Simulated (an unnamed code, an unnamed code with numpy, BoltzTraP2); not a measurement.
## RbCl: electron mobility, acoustic against temperature, fitted and tested on a withheld row

System: RbCl, 1 Rb and 1 Cl in the cell, space group Pm-3m. Cell as run: a = 3.785, b = 3.785, c = 3.785 Å, angles 90.0, 90.0, 90.0°, 2 atoms. From the study “RbCl: polar coupling, polarons and model mobilities”.

Method: DFT LDA, scalar-relativistic, plane waves, PAW (unnamed code). Settings shared by all rows: cutoff 420 eV. The relaxation-time mobilities include in-scattering, computed again from the inputs after a first pass without it. The continuum model cannot tell whether a carrier traps itself on a few atoms, as holes do in many halides and oxides. Two models stand side by side: the polaron model dresses the carrier and counts polar modes alone, while the relaxation-time model keeps the bare mass and adds acoustic and impurity scattering, so their mobilities need not agree. Hellwarth's formula also reads low where kT is well under the phonon energy, by about 3kT/2ħω. These are closed-form models on parabolic, isotropic bands, good for trends.

Models at n = N_ionised = 1e16 cm^-3; no intervalley or optical deformation scattering.

Computed values, one withheld:

| temperature (K) | electron mobility, acoustic (cm²/Vs) |
| --- | --- |
| 100 | 14700 |
| 150 | 8030 |
| 200 | 5220 |
| 300 | 2840 |
| 400 | 1840 |
| 500 | ? |
| 700 | 797 |

Q: Fit the rows given and predict the electron mobility, acoustic at temperature = 500 K.

**Law.** Phonon-limited mobilities often follow a power of the temperature over a limited range, a straight line of ln μ against ln T. Only rows from 200 K up are used. In symbols, ln μ = c0 + c1 ln T, with electron mobility, acoustic in cm²/Vs.

**Fit.** Least squares on 4 rows: the means are 5.88617 for ln T and 7.67758 for ln μ; the sums about the means are Sxx = 0.832076 and Sxy = -1.24848. So c1 = Sxy/Sxx = -1.5004 and c0 = 7.67758 − c1 × 5.88617 = 16.509.

| temperature (K) | ln T | ln μ | computed | fit | computed − fit |
| --- | --- | --- | --- | --- | --- |
| 200 | 5.2983 | 8.5603 | 5220 | 5215.7 | 4.3 |
| 300 | 5.7038 | 7.9516 | 2840 | 2838.5 | 1.5 |
| 400 | 5.9915 | 7.5175 | 1840 | 1843.4 | -3.4 |
| 700 | 6.5511 | 6.6809 | 797 | 796.1 | 0.9 |

The exponent is c1 = -1.5, so μ goes as T^-1.5 over this range. This recovers the T^(−3/2) law that the deformation-potential formula has built in.

**Prediction.** At temperature = 500 K, ln T = 6.2146, the fit gives ln μ = 7.1846, so the law predicts 1319.0 cm²/Vs. The computed value is 1320 cm²/Vs, 1.0 above the prediction (0.1 % of it). The row lies between fitted rows, so this is an interpolation.

Measured cost of this study's runs, whether or not they are used above (LDA, RbCl, 2 atoms), all on 2 threads of Arm Neoverse V2, shared host:

| program | run | k-mesh | cutoff | dense mesh | runs | wall time |
| --- | --- | --- | --- | --- | --- | --- |
| unnamed code | SCF | 4×4×4 | 420 eV | – | 1 | 0.38 s |
| unnamed code | cell relaxation | 6×6×6 | 420 eV | – | 3 | 1 to 2.6 s each |
| unnamed code | SCF, dense-mesh levels and bands, from a saved state | 6×6×6 | 420 eV | 18×18×18 | 1 | 3.4 s |
| unnamed code | SCF and states at listed k-points, from a saved state | 6×6×6 | 420 eV | – | 1 | 3.4 s |
| BoltzTraP2 | BoltzTraP2 interpolation and integration | – | – | 18×18×18 | 1 | 4.1 s |
| unnamed code | SCF and states at listed k-points | 6×6×6 | 420 eV | – | 6 | 0.72 to 1.2 s each |
| unnamed code | SCF | 6×6×6 | 420 eV | – | 2 | 1 to 1.6 s each |
| unnamed code | DFPT phonons | 6×6×6 | 420 eV | – | 1 | 7.5 s |

[Hosts, paths, dates, database ids (printed as entryN), source tags and the programs' standing remarks are cut or masked in the printed files.]
